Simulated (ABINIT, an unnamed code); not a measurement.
Planning a run of ABINIT 10.8.3 on TlCl (Fm-3m). The input:

```
acell 3*1.0 Angstrom
rprim 
  0.000000000000 3.219550764400 3.219550764400
  3.219550764400 0.000000000000 3.219550764400
  3.219550764400 3.219550764400 0.000000000000
ntypat 2
znucl 81 17
natom 2
typat 1 2
xred 
  0.000000000000 0.000000000000 0.000000000000
  0.500000000000 0.500000000000 0.500000000000
pp_dirpath "pseudos"
pseudos "Tl.upf, Cl.upf"
ecut 27
ngkpt 4 4 4
nshiftk 1
shiftk 0 0 0
kptopt 1
chksymbreak 0
istwfk *1
occopt 1
irdwfk 1
optdriver 3
nband 91
ecuteps 5.2
inclvkb 2
awtr 1
symchi 1
indata_prefix "in"
outdata_prefix "out"
tmpdata_prefix "tmp"
```

```sh
OMP_NUM_THREADS=1 mpirun -n 4 abinit run.abi > log
```

Question: Estimate wall time and host memory on 4 MPI ranks of Arm Neoverse N1, shared host.

It took 57 s; on shared hardware allow 29 s to 1.9 min. Peak host memory was 0.8 GiB.

[Paths, hosts, dates, memory and timing lines, banners, echoed tables and standing remarks are left out of the program output.]

[Logs are printed without paths, hosts, clocks, repeated set-up lines and the standing remarks that a program may print on its own settings, such as how far it seeks lower states.]

[Runs of the session that timed out or met a known fault of the program may be left out.]

[Hosts, paths, dates, database ids (printed as entryN), source tags and the programs' standing remarks are cut or masked in the printed files.]

[G0W0 gaps are taken among the corrected bands and points alone; a level outside them can change the order at an edge.]

[Where the unnamed code stands beside ABINIT at settings called matched, ABINIT's density can come from a denser mesh and the files from another edition; pairs whose starting gaps differed by over 0.03 eV were left out, so agreement reads better than it is.]
